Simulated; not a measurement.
# AgI: hot electrons and the phonons, part 2 of 5

Aim: follow the phonons of AgI as the electron temperature rises. The cell was relaxed beforehand at this level; its volume lies 12.7 % under that of the starting entry.

DFT LDA, scalar-relativistic, plane waves, PAW.

So far. Step 3 (Self-consistent run, smearing width 0.05 eV, width 0.05 …): At this level the gap is 1.06 eV on the k-mesh of the self-consistent run, which can miss the band edges. The relaxed cell has a = 4.491, c = 6.343 Å (conventional setting).

### Step 4. Phonons, smearing width 0.05 eV, width 0.05 eV

Phonons follow from the second derivative of the energy, found here by linear response.

Contents of input.yaml:

```yaml
crystal:
  lattice:
    - [-2.245302586, 2.245302586, 3.1716346927]
    - [2.245302586, -2.245302586, 3.1716346927]
    - [2.245302586, 2.245302586, -3.1716346927]
  atoms:
    - { symbol: Ag, position: [0.25, 0.75, 0.5] }
    - { symbol: I, position: [0.0, 0.0, 0.0] }
kpoints:
  mp_grid: { grid: [10, 10, 10] }
hamiltonian:
  xc: lda
scf:
  occupations: { method: fermi_dirac, width: 0.05 }
  n_extra_bands: 8
output:
  eigenvalues: true
phonons:
  method: dfpt
  qmesh: [2, 2, 2]
  temperatures: { t_max: 1000, t_step: 50 }
  qpath:
    path:
      - [[0.0, 0.0, 0.0], [0.0, 0.0, 0.5], [0.25, 0.25, 0.25], [0.0, 0.5, 0.0], [0.0, 0.0, 0.0], [0.5, 0.5, -0.5], [0.37529203, 0.62470797, -0.37529203]]
      - [[-0.37529203, 0.37529203, 0.37529203], [0.0, 0.0, 0.0]]
      - [[0.0, 0.0, 0.5], [-0.25058406, 0.25058406, 0.5]]
      - [[0.5, 0.5, -0.25058406], [0.5, 0.5, -0.5]]
    npoints: 10
```

The run is started by

```console
$ dft run input.yaml --threads 4 --pin off --max-ram 8192MiB --backend cpu --events-out ev --progress --plain --runs-dir out
```

Numbers of over 12 decimals in the logs are rounded to 6 here.

Log:

```text
Warning: phonons: the dynamical matrix that this run interpolates holds no multipole term above the dipole-dipole one, and a site of this crystal is no centre of inversion, so its interpolated transverse optical and acoustic branches and sound speeds can stay off near Gamma, and the density of states and the thermodynamics with them. What a run solves at a wave vector of phonons.qpoints, Gamma apart, where the deck admits one, is free of this, and under fd what a larger phonons.supercell samples
[...]
Crystal: 2 atoms, lattice volume = 63.958 Å³
Basis set: ecut = 420 eV, 1243 PW (Γ), exchange–correlation on 60×60×60 points (8 copies of the dense FFT grid, shifted against one another)
Bands: 26, of which v1, the nominal top of the filled ones, is band 18 counted from 1 (17 counted from 0)
Symmetry: 8 space group operations
k-points: 102 of 1000 (time reversal used)
[...]
SCF iter   1: F=—  HF=-14814.317334 eV  |F-HF|=—  |Δ(HF+E_count)|=         —  Δρ=7.41e-3  dr2=2.69e-2  ethr=1.77e-3  ⟨swp⟩=6.3  Hψ=13450  notcnv=0  defer=30
[...]
SCF iter   9: F=-14814.309174 eV  HF=-14814.309174 eV  |F-HF|=0.00e0  |Δ(HF+E_count)|=  2.91e-11  Δρ=1.84e-8  dr2=6.57e-14  ethr=1.00e-12  ⟨swp⟩=11.3  Hψ=15415  notcnv=0
SCF 1 converged in 9 iterations: F = -14814.309174 eV  dr2 = 6.57e-14
[...]
SCF iter   6: F=-14814.309174 eV  HF=-14814.309174 eV  |F-HF|=0.00e0  |Δ(HF+E_count)|=  1.82e-12  Δρ=1.74e-7  dr2=9.01e-12  ethr=1.00e-12  ⟨swp⟩=2.9  Hψ=7203  notcnv=0
SCF 2 converged in 6 iterations: F = -14814.309174 eV  dr2 = 9.01e-12
k-points: 282 of 1000 (irreducible under 2 space group operations, time reversal used)
[...]
SCF iter   6: F=-14814.309174 eV  HF=-14814.309174 eV  |F-HF|=7.64e-11  |Δ(HF+E_count)|=  1.64e-11  Δρ=3.94e-7  dr2=9.60e-11  ethr=1.00e-12  ⟨swp⟩=9.1  Hψ=32735  notcnv=0
SCF 3 converged in 6 iterations: F = -14814.309174 eV  dr2 = 9.60e-11
NSCF: frozen V_eff on 3 k-points
DFPT response loops at Γ: preconditioner auto → none (the input reference at scf.mixing.eps_inf says where Resta's filter doesn't serve); β = 0.50; Broyden in place of MSR1
── the response to a field inside a basis, on 14×14×16 k-points: an SCF that follows is theirs, and a resumed run solves both again ──
Bands: 19, of which v1, the nominal top of the filled ones, is band 18 counted from 1 (17 counted from 0)
k-points: 840 of 3136 (irreducible under 2 space group operations, time reversal used)
[...]
Eigensolver: Dense (840 Hₖ)
SCF iter   1: F=—  HF=-14814.306228 eV  |F-HF|=—  |Δ(HF+E_count)|=         —  Δρ=1.44e-4  dr2=1.88e-6  ethr=1.00e-1
[...]
SCF iter   4: F=-14814.306228 eV  HF=-14814.306228 eV  |F-HF|=3.67e-9  |Δ(HF+E_count)|=   4.15e-8  Δρ=4.86e-6  dr2=7.52e-9  ethr=6.88e-10
SCF 1 converged in 4 iterations: F = -14814.306228 eV  dr2 = 7.52e-9
[...]
DFPT response loops at q = (0, 0, 0) (fractional): preconditioner auto → none (partly filled bands, converged f_vac=0.187); β = 0.50; Broyden in place of MSR1
[...]
SCF converged after 9 iterations
Free energy (F): -14814.309174 eV
[...]
Internal energy: -14814.309174 eV  (E = F + TS)
E sigma→0 (E₀):  -14814.309174 eV
Entropy (-TS):   -0.000000 eV (-0.000 meV/atom)
Fermi energy:    8.114317 eV
[...]
--- Band table (eV; the first three rows and the last of 102) ---
  k-point 0: bands = [... 14 lower, 4.1123, 7.5352, 7.5352, 7.5376, 8.5938, 13.0755, 13.0755, 13.0774, ... 4 higher]
  k-point 1: bands = [... 14 lower, 4.1216, 6.9750, 7.3118, 7.3147, 9.3088, 12.6079, 13.3743, 13.3773, ... 4 higher]
  k-point 2: bands = [... 14 lower, 4.1469, 6.2245, 6.7788, 6.7828, 10.3745, 11.8464, 14.1544, 14.1618, ... 4 higher]
  k-point 101: bands = [... 14 lower, 4.2429, 4.6168, 5.4866, 5.4866, 10.7630, 11.1952, 16.0339, 17.2648, ... 4 higher]
--- Phonons (Γ-DFPT): 4 representative perturbations + reference (Σ response iterations 12) ---
  ASR residual: 4.981e-5 → 0.000e0 eV/Å²; symmetrization residual: 5.567e-6 eV/Å²
  ASR residual per site (eV/Å²): 4.03e-5 4.98e-5
  Γ frequencies (cm⁻¹): 0.00 0.00 0.00 117.55 117.72 117.72
  Unit cell's response to a homogeneous field: 3 representative field directions (Σ response iterations 18)
  ε∞ (high-frequency dielectric tensor):
        5.931474     0.000000     0.000000
        0.000000     5.931474     0.000000
        0.000000     0.000000     5.921877
  ε⁰ (static dielectric tensor): not given — the deck does not say what the cell's rigid motions are, and on a molecule in a box or a wire the rigid rotations would enter the sum over the modes at Γ. For a crystal or a slab, whose only rigid motions are the translations, set phonons.rigid_motions: translations.
  Born effective charges Z* (e; rows j = field, columns β = displacement):
    site 0:
         1.18120    0.00000    0.00000
        -0.00000    1.18120    0.00000
         0.00000    0.00000    1.17955
    site 1:
        -1.18120    0.00000   -0.00000
         0.00000   -1.18120    0.00000
        -0.00000    0.00000   -1.17955
  Z* charge neutrality: 4.921e-4 e pre-enforcement
  solved inside a basis spanned on the 10×10×10 k-mesh, on 14×14×16 k-points, its susceptibility summed on 16×16×18: ε∞ is read to err by 2.3e-2, Z* by 2.0e-2 e; Z* is corrected for what the basis lacks
  optical modes at Γ without the LO–TO term, one row a degenerate level:
      ω (cm⁻¹)  modes    IR ((D/Å)²/amu)
        117.55      1             0.5505
        117.72      2             1.1041
  optical modes at Γ + LO–TO along q̂ = [1.0000, 0.0000, 0.0000]:
      ω (cm⁻¹)  modes    IR ((D/Å)²/amu)
        117.55      1             0.5505
        117.72      1             0.5521
        130.24      1             0.5521
  optical modes at Γ + LO–TO along q̂ = [0.0000, 1.0000, 0.0000]:
      ω (cm⁻¹)  modes    IR ((D/Å)²/amu)
        117.55      1             0.5505
        117.72      1             0.5521
        130.24      1             0.5521
  optical modes at Γ + LO–TO along q̂ = [0.0000, 0.0000, 1.0000]:
      ω (cm⁻¹)  modes    IR ((D/Å)²/amu)
        117.72      2             1.1041
        130.07      1             0.5505
--- Phonons (arbitrary-q DFPT): 4 irreducible q on the 2×2×2 mesh ---
  q = [0.0000, 0.0000, 0.0000] (star 1, of the zone-centre solve; hermiticity 3.75e-6, symmetrization 6.08e-13): -0.00 0.00 0.00 117.55 117.72 117.72
  q = [0.0000, 0.0000, -0.5000] (star 2, 4 solved perturbations in 906 linear systems a pass and spin channel, the states on 282 of 1000 k-point pairs; hermiticity 5.85e-6, symmetrization 8.38e-13): 26.69 26.72 99.27 121.15 133.87 133.96
  q = [0.0000, -0.5000, 0.0000] (star 4, 6 solved perturbations on 282 of 1000 k-point pairs; hermiticity 3.47e-6, symmetrization 7.78e-13): 20.52 20.55 83.62 125.60 125.74 133.41
[...]
sum rule: each row above includes the acoustic sum rule's correction from the zone centre's row sums; it moved no ω² by more than (0.33 cm⁻¹)²
  mesh force constants: q→R imaginary residual 2.25e-17; ASR residual 4.981e-5 → 0.000e0 eV/Å²; symmetrization residual 3.553e-15 eV/Å²
  interpolated dispersion: 95 rows × 6 modes
  density of states and harmonic sums: on the 18×18×20 q-mesh, interpolated from the force constants of a 2×2×2 supercell (with the dipole–dipole term)
  largest difference from the sums on the solved wave vectors: F 8.04e-2 eV, S 1.13e-4 and C_V 3.23e-5 eV/K
  zero-point energy: 0.032200 eV/cell   skipped modes (ω ≤ 0): 3   left out of the sums: 7.72e-5 of the cell's modes: C_V's classical limit lies that fraction below 3 k_B per atom; for a crystal, a wire or a layer, F and S can be off by more, and a phonons.interpolated_qmesh denser along its periods is the remedy for the sampling
```

The job ended after 4.7 min (4 threads of Arm Neoverse V1, shared host; peak memory 3.2 GiB; 18 min of CPU time).

This step gave:

| Item | Value |
| --- | --- |
| Γ frequencies | 0, 0, 0, 117.5, 117.7, 117.7 cm⁻¹ (negative: imaginary), no LO-TO term |
| ε static absent | rigid_motions_undeclared |
| lowest on path | 0 cm⁻¹ |
| zero point energy | 0.03220 eV/cell |
| point group | -42m |
| unstable on mesh | no |
| share imaginary | 0 |
| highest frequency | 139.2 cm⁻¹ |
| mean frequency | 86.6 cm⁻¹ |
| phonon gap | 98.8, 113.4 cm⁻¹, widest gap in the spectrum |
| Debye temperature moment2 | 182 K, from the second moment of the spectrum |
| log mean frequency | 69.9 cm⁻¹ |

LO-TO term included. The phonon branches at the labelled points (cm⁻¹):

| point | branch 1 | branch 2 | branch 3 | branch 4 | branch 5 | branch 6 |
| --- | --- | --- | --- | --- | --- | --- |
| Γ | 0 | 0 | 0 | 118 | 118 | 130 |
| halfway | 19 | 20 | 66 | 126 | 126 | 128 |
| X | 27 | 27 | 99 | 121 | 134 | 134 |
| halfway | 33 | 33 | 96 | 117 | 135 | 136 |
| P | 38 | 40 | 93 | 114 | 135 | 137 |
| halfway | 25 | 41 | 85 | 120 | 129 | 137 |
| N | 20 | 21 | 84 | 126 | 126 | 133 |
| halfway | 15 | 15 | 60 | 122 | 122 | 131 |
| Γ | 0 | 0 | 0 | 118 | 118 | 130 |
| halfway | 19 | 19 | 66 | 126 | 126 | 128 |
| M | 27 | 27 | 99 | 121 | 134 | 134 |
| halfway | 26 | 34 | 97 | 119 | 133 | 136 |
| S | 26 | 44 | 92 | 117 | 132 | 139 |
| jump to S0 | 26 | 44 | 92 | 117 | 132 | 139 |
| halfway | 17 | 34 | 63 | 123 | 126 | 130 |
| Γ | 0 | 0 | 0 | 118 | 118 | 130 |
| jump to X | 27 | 27 | 99 | 121 | 134 | 134 |
| halfway | 33 | 33 | 96 | 117 | 135 | 136 |
| R | 38 | 40 | 92 | 114 | 135 | 138 |
| jump to G | 38 | 40 | 92 | 114 | 135 | 138 |
| halfway | 33 | 33 | 96 | 117 | 135 | 136 |
| M | 27 | 27 | 99 | 121 | 134 | 134 |

The phonon branches as a text plot (rows in cm⁻¹; labels by their first letter):

```
    136 |       ************               *******       ********
    130 |*******       ***  ***************   ***********
    125 |   *****        *******       *****      ***
    119 |***     ***   **      ********     ******  *******   ***
    113 |           ***                                    ***
    107 |
    101 |        **                         *                   *
     96 |       *  ***                     * **          *** ***
     90 |      *      **                  *    **           *
     84 |               *****            *       *
     78 |     *              *          *
     72 |                     *                   *
     67 |    *                         *
     61 |                      *                   *
     55 |   *                                       *
     49 |                       *               **
     43 |  *          ***             *        *     *
     38 |           ***  *       *            *   *        ****
     32 |          *   *  *                  *     *  *  **   **
     26 | *    ****     **           *   *********  *           *
     20 |    **           *****        **         *  *
     14 |* **                  ** * * *            ** **
      9 | *                      *   *               ***
      3 |*                        ***                  **
         Γ       X   P      N      Γ        M S|S      Γ|X R|G  M
```

Tetrahedra on 18 18 20, mean over bins of 2 cm⁻¹. The phonon density of states by wavenumber; read off at these points:

| wavenumber (cm⁻¹) | phonon density of states (1/cm⁻¹/cell) |
| --- | --- |
| 1.0 | 8.0e-5 |
| 7.0 | 0.00361 |
| 15.0 | 0.0238 |
| 21.0 | 0.0943 |
| 25.0 | 0.105 |
| 27.0 | 0.0972 |
| 33.0 | 0.0486 |
| 41.0 | 0.0530 |
| 47.0 | 0.0133 |
| 53.0 | 0.00442 |
| 61.0 | 0.00723 |
| 67.0 | 0.0107 |
| 73.0 | 0.0166 |
| 79.0 | 0.0293 |
| 83.0 | 0.0640 |
| 87.0 | 0.0367 |
| 93.0 | 0.0240 |
| 99.0 | 0.00186 |
| 107.0 | 0 |
| 113.0 | 2.8e-4 |
| 119.0 | 0.0964 |
| 123.0 | 0.180 |
| 125.0 | 0.157 |
| 131.0 | 0.160 |
| 133.0 | 0.148 |
| 137.0 | 0.135 |
| 139.0 | 0.0517 |

On this path the spectrum ends at 139 cm⁻¹ (between S0 and Γ). No branch goes imaginary on this path.

### Step 5. Self-consistent run, smearing width 0.2 eV, width 0.2 eV

The geometry of step 3 again, with the smearing width changed.

input.yaml, the sections that differ from step 4:

```yaml
scf:
  occupations: { method: fermi_dirac, width: 0.2 }
  n_extra_bands: 8
output:
  forces: true
  stress: true
  eigenvalues: true
  populations: true
# crystal, kpoints, hamiltonian: as in step 4
# phonons: removed
```

Log:

```text
[...]
Crystal: 2 atoms, lattice volume = 63.958 Å³
Basis set: ecut = 420 eV, 1243 PW (Γ)
Bands: 26, of which v1, the nominal top of the filled ones, is band 18 counted from 1 (17 counted from 0)
Symmetry: 8 space group operations
[...]
k-points: 102 of 1000 (time reversal used)
[...]
k-point 2: bands = [... 14 lower, 4.1461, 6.2239, 6.7781, 6.7821, 10.3742, 11.8462, 14.1541, 14.1615, ... 4 higher]
  k-point 101: bands = [... 14 lower, 4.2421, 4.6161, 5.4860, 5.4860, 10.7628, 11.1949, 16.0335, 17.2645, ... 4 higher]
--- Löwdin populations: 2 sites ---
  site symbol       q [e]
     0     Ag     18.5445
     1      I     17.2962
  spilling = 0.004427 (of n_electrons = 36.000000)
[key lines of the parts left out:]
SCF converged after 6 iterations
Free energy (F): -14814.309720 eV
Fermi energy:    8.413306 eV
P = ⅓ Tr σ = -0.0023 GPa (-0.023 kbar)
```

Run time: 5 s. Hardware: 4 threads; peak memory 0.48 GiB.

Against step 3 (now smearing width 0.2 eV and width 0.2 eV), the free energy moves by -0.3 meV an atom and the gap on the ground-state mesh stays at 1.06 eV.

### Step 6. Phonons, smearing width 0.2 eV, width 0.2 eV

The geometry of step 4 again, with the smearing width changed.

input.yaml, the sections that differ from step 5:

```yaml
output:
  eigenvalues: true
phonons:
  method: dfpt
  qmesh: [2, 2, 2]
  temperatures: { t_max: 1000, t_step: 50 }
  qpath:
    path:
      - [[0.0, 0.0, 0.0], [0.0, 0.0, 0.5], [0.25, 0.25, 0.25], [0.0, 0.5, 0.0], [0.0, 0.0, 0.0], [0.5, 0.5, -0.5], [0.37529203, 0.62470797, -0.37529203]]
      - [[-0.37529203, 0.37529203, 0.37529203], [0.0, 0.0, 0.0]]
      - [[0.0, 0.0, 0.5], [-0.25058406, 0.25058406, 0.5]]
      - [[0.5, 0.5, -0.25058406], [0.5, 0.5, -0.5]]
    npoints: 10
# crystal, kpoints, hamiltonian, scf: as in step 5
```

Log:

```text
[...]
Crystal: 2 atoms, lattice volume = 63.958 Å³
Basis set: ecut = 420 eV, 1243 PW (Γ), exchange–correlation on 60×60×60 points (8 copies of the dense FFT grid, shifted against one another)
Bands: 26, of which v1, the nominal top of the filled ones, is band 18 counted from 1 (17 counted from 0)
Symmetry: 8 space group operations
k-points: 102 of 1000 (time reversal used)
[...]
ω (cm⁻¹)  modes    IR ((D/Å)²/amu)
[...]
117.79      1             0.5521
        130.30      1             0.5521
  optical modes at Γ + LO–TO along q̂ = [0.0000, 0.0000, 1.0000]:
      ω (cm⁻¹)  modes    IR ((D/Å)²/amu)
        117.79      2             1.1041
        130.13      1             0.5505
--- Phonons (arbitrary-q DFPT): 4 irreducible q on the 2×2×2 mesh ---
[...]
interpolated dispersion: 95 rows × 6 modes
[...]
[key lines of the parts left out:]
SCF converged after 9 iterations
Free energy (F): -14814.309721 eV
Fermi energy:    8.413245 eV
```

Wall time 4.8 min (4 threads); peak memory 3.2 GiB; 19 min of CPU time.

Against step 4 (now smearing width 0.2 eV and width 0.2 eV), the free energy moves by -0.3 meV an atom and the gap on the ground-state mesh stays at 1.06 eV.

### Step 7. Ground state, smearing width 0.5 eV, width 0.5 eV

The geometry of step 5 again, with the smearing width changed.

input.yaml, the sections that differ from step 6:

```yaml
scf:
  occupations: { method: fermi_dirac, width: 0.5 }
  n_extra_bands: 8
output:
  forces: true
  stress: true
  eigenvalues: true
  populations: true
# crystal, kpoints, hamiltonian: as in step 6
# phonons: removed
```

Log:

```text
[...]
Crystal: 2 atoms, lattice volume = 63.958 Å³
Basis set: ecut = 420 eV, 1243 PW (Γ)
Bands: 26, of which v1, the nominal top of the filled ones, is band 18 counted from 1 (17 counted from 0)
Symmetry: 8 space group operations
[...]
k-points: 102 of 1000 (time reversal used)
[...]
k-point 2: bands = [... 14 lower, 4.1114, 6.1979, 6.7551, 6.7590, 10.3628, 11.8375, 14.1446, 14.1519, ... 4 higher]
  k-point 101: bands = [... 14 lower, 4.2076, 4.5864, 5.4652, 5.4652, 10.7545, 11.1827, 16.0233, 17.2542, ... 4 higher]
--- Löwdin populations: 2 sites ---
  site symbol       q [e]
     0     Ag     18.5547
     1      I     17.2801
  spilling = 0.004590 (of n_electrons = 36.000000)
[key lines of the parts left out:]
SCF converged after 7 iterations
Free energy (F): -14814.356989 eV
Fermi energy:    8.712480 eV
P = ⅓ Tr σ = 0.2167 GPa (2.167 kbar)
```

Wall time 5.1 s (4 threads); peak memory 0.48 GiB.

Against step 5 (now smearing width 0.5 eV and width 0.5 eV), the free energy moves by -23.6 meV an atom and the pressure goes from 0.00 to 0.22 GPa.

(Part 2 of 5 ends here.)

[Launcher and loader lines and one remark on files are left out of these logs.]

[Logs are printed without paths, hosts, clocks, repeated set-up lines and the standing remarks that a program may print on its own settings, such as how far it seeks lower states.]

[Hosts, paths, dates, database ids (printed as entryN), source tags and the programs' standing remarks are cut or masked in the printed files.]
